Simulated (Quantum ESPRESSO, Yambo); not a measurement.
# Excitons of InP (P6_3mc): kernels and approximations, part 2 of 4

Aim: follow the lowest exciton of InP (P6_3mc) as the mesh is refined.

Quantum ESPRESSO 7.5 and Yambo 5.3.0; LDA and many-body steps on it, plane waves. Known limits of the many-body steps: not at the basis limit; mesh may overstate the screening; no spin-orbit coupling; bindings not settled in the k mesh.

So far. Step 4 (Screening and self-energy, 6×6×4 mesh, 96 bands …): The gap on the mesh goes from 0.42 eV to 1.30 eV, a correction of +0.89 eV. Step 5 (Empty states on the mesh, 6×6×4 mesh, 50 bands): On this mesh the gap is 0.417 eV.

### Step 7. Excitons

Light makes an electron and a hole together. The Bethe-Salpeter equation adds their screened attraction and their exchange, in a window of bands around the gap.

This step: Bethe-Salpeter equation on LDA with a scissors shift, plane waves, norm-conserving pseudopotentials.

Contents of bse3.in:

```
optics
bss
bse
em1s
dipoles
rim_cut
RandQpts= 1000000
RandGvec= 1 RL
Chimod= "HARTREE"
BSKmod= "SEX"
BSEmod= "resonant"
BSSmod= "d"
BSENGexx= 20 Ry
BSENGBlk= 4 Ry
% BSEQptR
 1 | 1 |
%
% BSEBands
 21 | 30 |
%
% BEnRange
 0 | 4 | eV
%
% BDmRange
 0.1 | 0.1 | eV
%
BEnSteps= 81
% BLongDir
 1 | 0 | 0 |
%
% BndsRnXs
 9 | 50 |
%
NGsBlkXs= 4 Ry
% LongDrXs
 1 | 1 | 1 |
%
% KfnQP_E
 0.887 | 1.0 | 1.0 |
%
WRbsWF
FFTGvecs= 36 Ry
```

Command:

```console
> OMP_NUM_THREADS=1 mpirun -n 4 yambo -F bse3.in -J bse3 -C bse3 > bse3.log
```

The log of the run:

```text
 Yambo, version 5.3.0

 [02] CORE Variables Setup
 =========================

  [... cell, symmetries and grids as in the set-up ...]

  [02.05] Energies & Occupations
  ==============================

  [X] === General ===
  [X] Electronic Temperature                        :  0.000000  0.000000 [eV K]
  [X] Bosonic    Temperature                        :  0.000000  0.000000 [eV K]
  [X] Finite Temperature mode                       : no
  [X] El. density                                   :  0.50529E+24 [cm-3]
  [X] Fermi Level                                   :  7.797058 [eV]

  [X] === Gaps and Widths ===
  [X] Conduction Band Min                           :  0.416762 [eV]
  [X] Valence Band Max                              :  0.000000 [eV]
  [X] Filled Bands                                  :  26
  [X] Empty Bands                                   :   27   50
  [X] Direct Gap                                    :  0.416762 [eV]
  [X] Direct Gap localized at k                     :  1
  [X] Indirect Gap                                  :  0.416762 [eV]
  [X] Indirect Gap between kpts                     :  1  1
  [X] Last valence band width                       :  2.308203 [eV]
  [X] 1st conduction band width                     :  2.671166 [eV]

 [03] Transferred momenta grid and indexing
 ==========================================

 [BZ sampling] Q-grid is User defined and/or read from the database

 IBZ Q-points                                      :  24
 BZ  Q-points                                      :  144

 K/Q-points units:
 rlu = crystal or reduced units; cc = cartesian coordinates; iku = interal k-units

 Q [ 1]         [rlu]:  0.000000  0.000000  0.000000
 Q [ 2]         [rlu]:  0.000000  0.000000  0.250000
 Q [ 3]         [rlu]:  0.000000  0.000000 -0.500000
 Q [ 4]         [rlu]:  0.18335E-16  0.16667       0.0000
 Q [ 5]         [rlu]:  0.18335E-16  0.16667      0.25000
 Q [ 6]         [rlu]:  0.18335E-16  0.16667     -0.50000
 Q [ 7]         [rlu]:  0.36670E-16  0.33333       0.0000
 Q [ 8]         [rlu]:  0.36670E-16  0.33333      0.25000
 Q [ 9]         [rlu]:  0.36670E-16  0.33333     -0.50000
 Q [10]         [rlu]: -0.55006E-16 -0.50000       0.0000
     [... 12 further rows ...]
 Q [23]         [rlu]: -0.36670E-16 -0.33333      0.25000
 Q [24]         [rlu]: -0.166667 -0.333333  0.250000

  [03.01] X + BSE indexes
  =======================

   [03.01.01] Sigma indexes
   ========================

 [04] Coloumb potential Random Integration (RIM)
 ===============================================

  [04.01] RIM initialization
  ==========================

  * Diagonal components only detected *

  8 x (sBL volume)        :  0.019843 [a.u.]
  sBZ random points       :  1000000
  Points outside the sBZ  :   7994252
  RL volume               :  0.357173 [a.u.]
  Integrated volume       :  0.357430 [a.u.]

  [04.02] RIM integrals
  =====================

  Gamma point sphere radius             :  0.049108 [a.u.]
  Points outside the sphere             :   799548
  [Int_sBZ(q=0) 1/q^2]*(Vol_sBZ)^(-1/3) =:  7.690536
                                 should be <:  7.795600

  Summary of Coulomb integrals for non-metallic bands |Q|[au] RIM/Bare

  Q [1] 0.100000E-4 0.986523 * Q [2] 0.121525 0.986792
  Q [4] 0.153518 1.085683 * Q [5] 0.195796 1.044976
  Q [22] 0.195796 1.045736 * Q [3] 0.243050 1.005200
  Q [13] 0.265901 1.029577 * Q [6] 0.287474 1.012439
  Q [14] 0.292356 1.022060 * Q [7] 0.307036 1.022242
  Q [23] 0.330212 1.018053 * Q [8] 0.330212 1.017599
[...]
Q [18] 0.473337 1.008210 * Q [11] 0.476318 1.009403
  Q [12] 0.520753 1.007358 * Q [19] 0.531803 1.007851
  Q [20] 0.545511 1.007182 * Q [21] 0.584711 1.005984

 [WARNING] [BS] User bands 21-30 break level degeneracy

 [05] External/Internal QP corrections
 =====================================

 [QP_apply] Action to be applied: USER defined scissor

  [05.01]  QP corrections report
  ==============================

  [K+QP] === General ===
[...]
[K+QP] Indirect Gap between kpts                  :  1  1
  [K+QP] Last valence band width                    :  2.308203 [eV]
  [K+QP] 1st conduction band width                  :  2.671166 [eV]

  [coarse-grid] Minimum Bare Gap        [ev]:  0.416762
  [coarse-grid] Minimum Gap Correction  [ev]:  0.887000

  Eqp @ K [ 1]
  -114.7227 -114.7227  -73.3132  -73.3131  -73.3122  -73.3122  -73.3122  -73.3122
  -14.28859 -14.17654 -14.16936 -14.16936 -14.14818 -14.14818 -14.04794 -14.04794
  -14.01558 -14.01558 -11.46259  -9.77558  -5.77511  -1.02283  -1.02283  -0.10992
  -0.470121E-7   0.00000      1.30376      1.89029      4.70626      4.70626      5.00060      6.22378
    6.22378   8.30033   8.58701   8.58701   8.66119   9.93237  10.40899  10.40899
   10.96073  12.99617  14.01334  14.01334  15.07681  15.90187  15.90187  17.63158
   17.63158  17.86461
  Eqp @ K [ 2]
[...]
17.78506  17.78506
  Eqp @ K [ 3]
[...]
19.68393  19.68395
  Eqp @ K [ 4]
[...]
17.76594  18.44810
  Eqp @ K [ 5]
[...]
17.73840  18.60778
  Eqp @ K [ 6]
[...]
18.27577  18.27578
  Eqp @ K [ 7]
[...]
17.00422  17.13727
  Eqp @ K [ 8]
[...]
16.55329  18.30819
  Eqp @ K [ 9]
[...]
16.78353  16.78354
[...]
-14.02294 -13.99932  -9.82931  -9.11607  -5.84060  -4.94780  -3.48089  -2.31368
  -1.959592 -0.998784  2.579067  3.234250  4.434088  5.548845  6.304645  6.686605
     [... 85 further rows ...]
   12.61608  13.52661  14.29114  15.05406  15.44114  16.04092  17.19916  17.45543
   17.78445  18.46386

 [06] Dipoles
 ============

  [06.01] Setup: observables and procedures
  =========================================

  [WARNING] [x,Vnl] slows the Dipoles computation. To neglect it rename the ns.kb_pp file

  [WARNING] [r,Vnl^pseudo] included in position and velocity dipoles.

  [WARNING] In case H contains other non local terms, these are neglected

 [07] Static Dielectric Matrix
 =============================

 [WR./bse3//ndb.em1s]------------------------------------------------------------
  Brillouin Zone Q/K grids (IBZ/BZ)                :   24  144   24  144
  RL vectors                                       :  2551 [WF]
  Coulomb cutoff potential                         : none
  Electronic Temperature                           :  0.000000 [K]
  Bosonic    Temperature                           :  0.000000 [K]
  Static diel. fun.  energies                      : Slater exchange(X)+Perdew & Wang(C)
  wavefunctions                                    : Slater exchange(X)+Perdew & Wang(C)
  Global Gauge                                     : length
  X matrix size                                    :  111
  X band range                                     :    9   50
  X e/h energy range                               : -1.000000 -1.000000 [eV]
  X Time ordering                                  : T
  X Hxc Kernel                                     : HARTREE
  X Drude frequency                                :  0.000000  0.000000
  X poles                                          :  100.0000 [o/o]
  RL vectors in the sum                            :  2551
  [r,Vnl] included                                 : yes
  Field direction                                  :  0.577350E-5  0.577350E-5  0.577350E-5
  BZ energy Double Grid                            : no
  BZ energy DbGd points                            : 0
  BZ Q point size factor                           : -1.000000
  X Optical Averaged directions                    : none

 [08] Bethe Salpeter Equation driver
 ===================================

  [08.01] Bethe Salpeter Equation @q1
  ===================================

   [08.01.01] Transition pre-analysis @q1
   ======================================

   [08.01.02] Transition Groups build-up @q1
   =========================================

   [BSK] Transition groups (total):   48
   [BSK] Size (resonant):   3456
   [BSK]         (total):   3456
   [BSK] N. of matrices :  1

   [08.01.03] Loading Dipoles @q1
   ==============================

   [08.01.04] Independent Particles properties @q1
   ===============================================

   ==========================================================

   [BSE] Exchange components :  1123
   [BSE] Correlation components :   111   525

    [08.01.05.01] Screened interaction header I/O
    =============================================

    [08.01.05.02] Main kernel loop
    ==============================

    [08.01.05.03] Wave-Function Phases
    ==================================

    [BSE] WF phases found       :  77.84722 [o/o]

   [08.01.06] BSE solver(s) @q1
   ============================

   [08.01.07] Diago Solver @q1
   ===========================

 [11] Game Over & Game summary
```

This step gave:

* transitions in the window: 3456
* direct gap of the transition levels: 1.304 eV
* lowest state: 1.266 eV
* first strong exciton (over a fiftieth of the strongest listed): 1.266 eV
* binding of the lowest state below the direct gap: 0.03820 eV
* Coulomb term of one mesh cell: 0.05289 eV

The binding is 0.72 times the screened Coulomb term of one mesh cell (0.05 eV), so it is not shown settled.

The lowest state lies at 1.266 eV, 0.038 eV under the direct gap.

Lines within 3 meV are set at the lowest of them, and the highest group, which the list may cut short, is left out. Lines of the exciton spectrum (strongest = 100):

| position (eV) | lines merged | strength, relative |
| --- | --- | --- |
| 1.266 | 2 | 100 |
| 1.375 | 1 | 0.0 |
| 1.845 | 2 | 0.0 |
| 1.966 | 1 | 0.0 |
| 2.183 | 2 | 0.0 |
| 2.199 | 2 | 0.0 |
| 2.288 | 2 | 0.0 |
| 2.588 | 2 | 16 |
| 2.599 | 2 | 0.0 |
| 2.839 | 2 | 27 |
| 2.895 | 3 | 7.6 |

Field along x; broadening 0.1 eV; transition window only. Limits: finite bands, cutoff and mesh; mesh may overstate the screening; no spin-orbit coupling; exciton not shown settled in the k mesh. ε₂ against photon energy; read off at these points:

| photon energy (eV) | BSE | no electron-hole interaction |
| --- | --- | --- |
| 0.00 | 0.508 | 0.445 |
| 0.10 | 0.585 | 0.510 |
| 0.20 | 0.682 | 0.592 |
| 0.30 | 0.810 | 0.698 |
| 0.45 | 1.09 | 0.927 |
| 0.55 | 1.37 | 1.16 |
| 0.65 | 1.80 | 1.50 |
| 0.75 | 2.48 | 2.02 |
| 0.85 | 3.66 | 2.90 |
| 0.95 | 5.99 | 4.55 |
| 1.10 | 17.1 | 11.7 |
| 1.20 | 44.4 | 28.6 |
| 1.25 | 61.9 | 46.0 |
| 1.30 | 56.7 | 59.1 |
| 1.40 | 22.8 | 30.9 |
| 1.50 | 10.1 | 12.5 |
| 1.60 | 5.63 | 6.37 |
| 1.75 | 3.14 | 3.22 |
| 1.85 | 2.46 | 2.38 |
| 1.95 | 2.12 | 1.93 |
| 2.05 | 2.01 | 1.70 |
| 2.15 | 2.11 | 1.64 |
| 2.25 | 2.48 | 1.73 |
| 2.40 | 4.31 | 2.41 |
| 2.50 | 8.47 | 3.90 |
| 2.60 | 14.2 | 7.73 |
| 2.70 | 12.7 | 7.86 |
| 2.80 | 21.1 | 8.62 |
| 2.85 | 24.7 | 11.8 |
| 2.90 | 21.8 | 16.7 |
| 3.05 | 9.23 | 13.7 |
| 3.15 | 6.68 | 6.97 |
| 3.25 | 8.21 | 5.35 |
| 3.35 | 12.2 | 6.85 |
| 3.45 | 12.9 | 8.33 |
| 3.55 | 13.7 | 7.83 |
| 3.65 | 17.7 | 10.4 |
| 3.70 | 16.9 | 12.2 |
| 3.80 | 12.8 | 10.2 |
| 3.90 | 17.6 | 8.82 |
| 4.00 | 27.9 | 13.1 |

The program warns that the window of bands cuts a degenerate level, which breaks the symmetry of states and spectrum.

### Step 8. Triplet (no exchange term)

bse4.in, as its differences from bse3.in of step 7:

```diff
@@ -12,3 +12,3 @@
 BSSmod= "d"
-BSENGexx= 20 Ry
+BSENGexx= 1 RL
 BSENGBlk= 4 Ry
```

Command:

```console
> OMP_NUM_THREADS=1 mpirun -n 4 yambo -F bse4.in -J bse4,bse3_W -C bse4 > bse4.log
```

The log of the run:

```text
 Yambo, version 5.3.0

 [02] CORE Variables Setup
 =========================

  [... cell, symmetries and grids as in the set-up ...]

  [02.05] Energies & Occupations
  ==============================

  [X] === General ===
  [X] Electronic Temperature                        :  0.000000  0.000000 [eV K]
  [X] Bosonic    Temperature                        :  0.000000  0.000000 [eV K]
  [X] Finite Temperature mode                       : no
  [X] El. density                                   :  0.50529E+24 [cm-3]
  [X] Fermi Level                                   :  7.797058 [eV]

  [X] === Gaps and Widths ===
  [X] Conduction Band Min                           :  0.416762 [eV]
  [X] Valence Band Max                              :  0.000000 [eV]
  [X] Filled Bands                                  :  26
  [X] Empty Bands                                   :   27   50
  [X] Direct Gap                                    :  0.416762 [eV]
  [X] Direct Gap localized at k                     :  1
  [X] Indirect Gap                                  :  0.416762 [eV]
  [X] Indirect Gap between kpts                     :  1  1
  [X] Last valence band width                       :  2.308203 [eV]
  [X] 1st conduction band width                     :  2.671166 [eV]

 [03] Transferred momenta grid and indexing
 ==========================================

 IBZ Q-points                                      :  24
 BZ  Q-points                                      :  144

 K/Q-points units:
 rlu = crystal or reduced units; cc = cartesian coordinates; iku = interal k-units

 Q [ 1]         [rlu]:  0.000000  0.000000  0.000000
 Q [ 2]         [rlu]:  0.000000  0.000000  0.250000
 Q [ 3]         [rlu]:  0.000000  0.000000 -0.500000
[...]
[K+QP] Filled Bands                               :  26
  [K+QP] Empty Bands                                :   27   50
  [K+QP] Direct Gap                                 :  1.303762 [eV]
  [K+QP] Direct Gap localized at k                  :  1
  [K+QP] Indirect Gap                               :  1.303762 [eV]
  [K+QP] Indirect Gap between kpts                  :  1  1
  [K+QP] Last valence band width                    :  2.308203 [eV]
  [K+QP] 1st conduction band width                  :  2.671166 [eV]

  [coarse-grid] Minimum Bare Gap        [ev]:  0.416762
  [coarse-grid] Minimum Gap Correction  [ev]:  0.887000

  Eqp @ K [ 1]
  -114.7227 -114.7227  -73.3132  -73.3131  -73.3122  -73.3122  -73.3122  -73.3122
  -14.28859 -14.17654 -14.16936 -14.16936 -14.14818 -14.14818 -14.04794 -14.04794
  -14.01558 -14.01558 -11.46259  -9.77558  -5.77511  -1.02283  -1.02283  -0.10992
[...]
17.63158  17.86461
  Eqp @ K [ 2]
[...]
17.78506  17.78506
  Eqp @ K [ 3]
[...]
19.68393  19.68395
[...]
Eqp @ K [ 8]
[...]
Eqp @ K [ 9]
[...]
16.78353  16.78354
[...]
-1.959592 -0.998784  2.579067  3.234250  4.434088  5.548845  6.304645  6.686605
     [... 85 further rows ...]
   12.61608  13.52661  14.29114  15.05406  15.44114  16.04092  17.19916  17.45543
   17.78445  18.46386

 [06] Dipoles
 ============

  [06.01] Setup: observables and procedures
  =========================================

  [WARNING] [r,Vnl^pseudo] included in position and velocity dipoles.

  [WARNING] In case H contains other non local terms, these are neglected

 [07] Static Dielectric Matrix
 =============================

    [08.01.05.02] Main kernel loop
    ==============================

    [08.01.05.03] Wave-Function Phases
    ==================================

    [BSE] WF phases found       :  77.84722 [o/o]

   [08.01.06] BSE solver(s) @q1
   ============================

   [08.01.07] Diago Solver @q1
   ===========================

 [11] Game Over & Game summary
```

The lowest triplet lies at 1.259 eV; without spin-orbit coupling triplets are dark, so no spectrum is read.

The program warns that the window of bands cuts a degenerate level, which breaks the symmetry of states and spectrum.

### Step 9. Empty states on the mesh, 9×9×4 mesh, 50 bands

This step: Quantum ESPRESSO 7.5; DFT, LDA, plane waves, norm-conserving pseudopotentials.

Contents of pw.in:

```
&control
  calculation = 'nscf'
  prefix = 'x'
  outdir = 'o'
  pseudo_dir = 'pseudo'
/
&system
  ibrav = 0
  nat = 4
  ntyp = 2
  ecutwfc = 80.0
  nbnd = 50
  force_symmorphic = .true.
/
&electrons
  conv_thr = 1e-9
  electron_maxstep = 80
  diago_full_acc = .true.
  diago_thr_init = 5e-6
/
ATOMIC_SPECIES
  In 114.82 In.upf
  P 30.974 P.upf
CELL_PARAMETERS angstrom
  4.1681106533 -0.0000000000 0.0000000000
  -2.0840553266 3.6096897115 0.0000000000
  0.0000000000 0.0000000000 6.8399900700
ATOMIC_POSITIONS crystal
  In 0.6666666667 0.3333333333 0.5001962500
  In 0.3333333333 0.6666666667 0.0001962500
  P 0.6666666667 0.3333333333 0.8748047500
  P 0.3333333333 0.6666666667 0.3748047500
K_POINTS automatic
  9 9 4 0 0 0
```

Command:

```console
> OMP_NUM_THREADS=1 mpirun -n 4 pw.x -nk 4 -in pw.in > pw.out
```

The log of the run:

```text
[banner, memory and clock lines left out]
Program PWSCF v.7.5 starts

     Atomic positions and unit cell read from directory:
     o/x.save/

     Message from routine setup:
     using ibrav=0 with symmetry is DISCOURAGED, use correct ibrav instead

     G-vector sticks info

     bravais-lattice index     =            0
     lattice parameter (alat)  =       7.8766  a.u.
     unit-cell volume          =     694.4823 (a.u.)^3
     number of atoms/cell      =            4
     number of atomic types    =            2
     number of electrons       =        52.00
[...]
-106.9257-106.9257 -65.5162 -65.5160 -65.5152 -65.5152 -65.5152 -65.5152
[...]
24.6951  24.6951

          k = 0.0000 0.0000-0.3047 (  8364 PWs)   bands (ev):

  -106.9257-106.9257 -65.5161 -65.5161 -65.5152 -65.5152 -65.5152 -65.5152
[...]
12.7948  12.7948  16.4246  16.4246  17.2386  17.2386  17.2386  17.2386
    19.9070  19.9070  19.9070  19.9070  20.6899  20.6899  22.2856  22.2856
    26.5940  26.5940

          k = 0.0000 0.1283 0.0000 (  8409 PWs)   bands (ev):

     [... further k-points ...]

     highest occupied, lowest unoccupied level (ev):     7.7971    8.2138

     XML data file, pseudopotentials, collected wavefunctions
```

Wall time 28 s (4 MPI ranks); peak memory 0.4 GiB; 1.9 min of CPU time.

Numbers from this step:

```
gap                                                           : 0.4168 eV
k of the valence top                                          : 0, 0, 0
k of the conduction bottom                                    : 0, 0, 0
least direct gap                                              : 0.4168 eV
k points computed                                             : 43
lowest point of the top converged band, above the valence top : 15.90 eV
```

On this mesh the gap is 0.417 eV.

### Step 10. Conversion and set-up

This step: Yambo 5.3.0; conversion and set-up on LDA, plane waves, norm-conserving pseudopotentials.

Command:

```console
> (cd o/x.save; p2y > p2y.log; mv SAVE ../..); yambo > setup.log
```

The log of the run:

```text
 Yambo, version 5.3.0

 [02] CORE Variables Setup
 =========================

  [02.01] Unit cells
  ==================

  Cell kind             :  HCP
  Atoms in the cell     :  In  P
  number of In atoms    :  2
  number of P  atoms    :  2

  List of atomic masses
  Mass of In    :  114.8200
  Mass of P     :  30.97400

  List of atomic coordinates    : [cc]
  In1       :  3.938294  2.273775  6.465391  order 1
  In2       : -0.33084E-09   4.5475      0.25367E-02  order 2
  P1       :   3.93829   2.27377  11.30747  order 3
[...]
rlu = crystal or reduced units; cc = cartesian coordinates; iku = interal k-units

 Q [ 1]         [rlu]:  0.000000  0.000000  0.000000
 Q [ 2]         [rlu]:  0.000000  0.000000  0.250000
 Q [ 3]         [rlu]:  0.000000  0.000000 -0.500000
[...]
Q [ 8]         [rlu]:  0.24447E-16  0.22222      0.25000
 Q [ 9]         [rlu]:  0.24447E-16  0.22222     -0.50000
 Q [10]         [rlu]:  0.36670E-16  0.33333       0.0000
     [... 31 further rows ...]
 Q [42]         [rlu]: -0.111111 -0.333333  0.250000
 Q [43]         [rlu]: -0.222222 -0.333333  0.250000

  [03.01] X indexes
  =================

   [03.01.01] Sigma indexes
   ========================

 [06] Game Over & Game summary
```

[end of part 2 of 4]

[Paths, hosts, dates, memory and timing lines, banners, echoed tables and standing remarks are left out of the program output.]

[Logs are printed without paths, hosts, clocks, repeated set-up lines and the standing remarks that a program may print on its own settings, such as how far it seeks lower states.]

[Runs of the session that timed out or met a known fault of the program may be left out.]

[Hosts, paths, dates, database ids (printed as entryN), source tags and the programs' standing remarks are cut or masked in the printed files.]
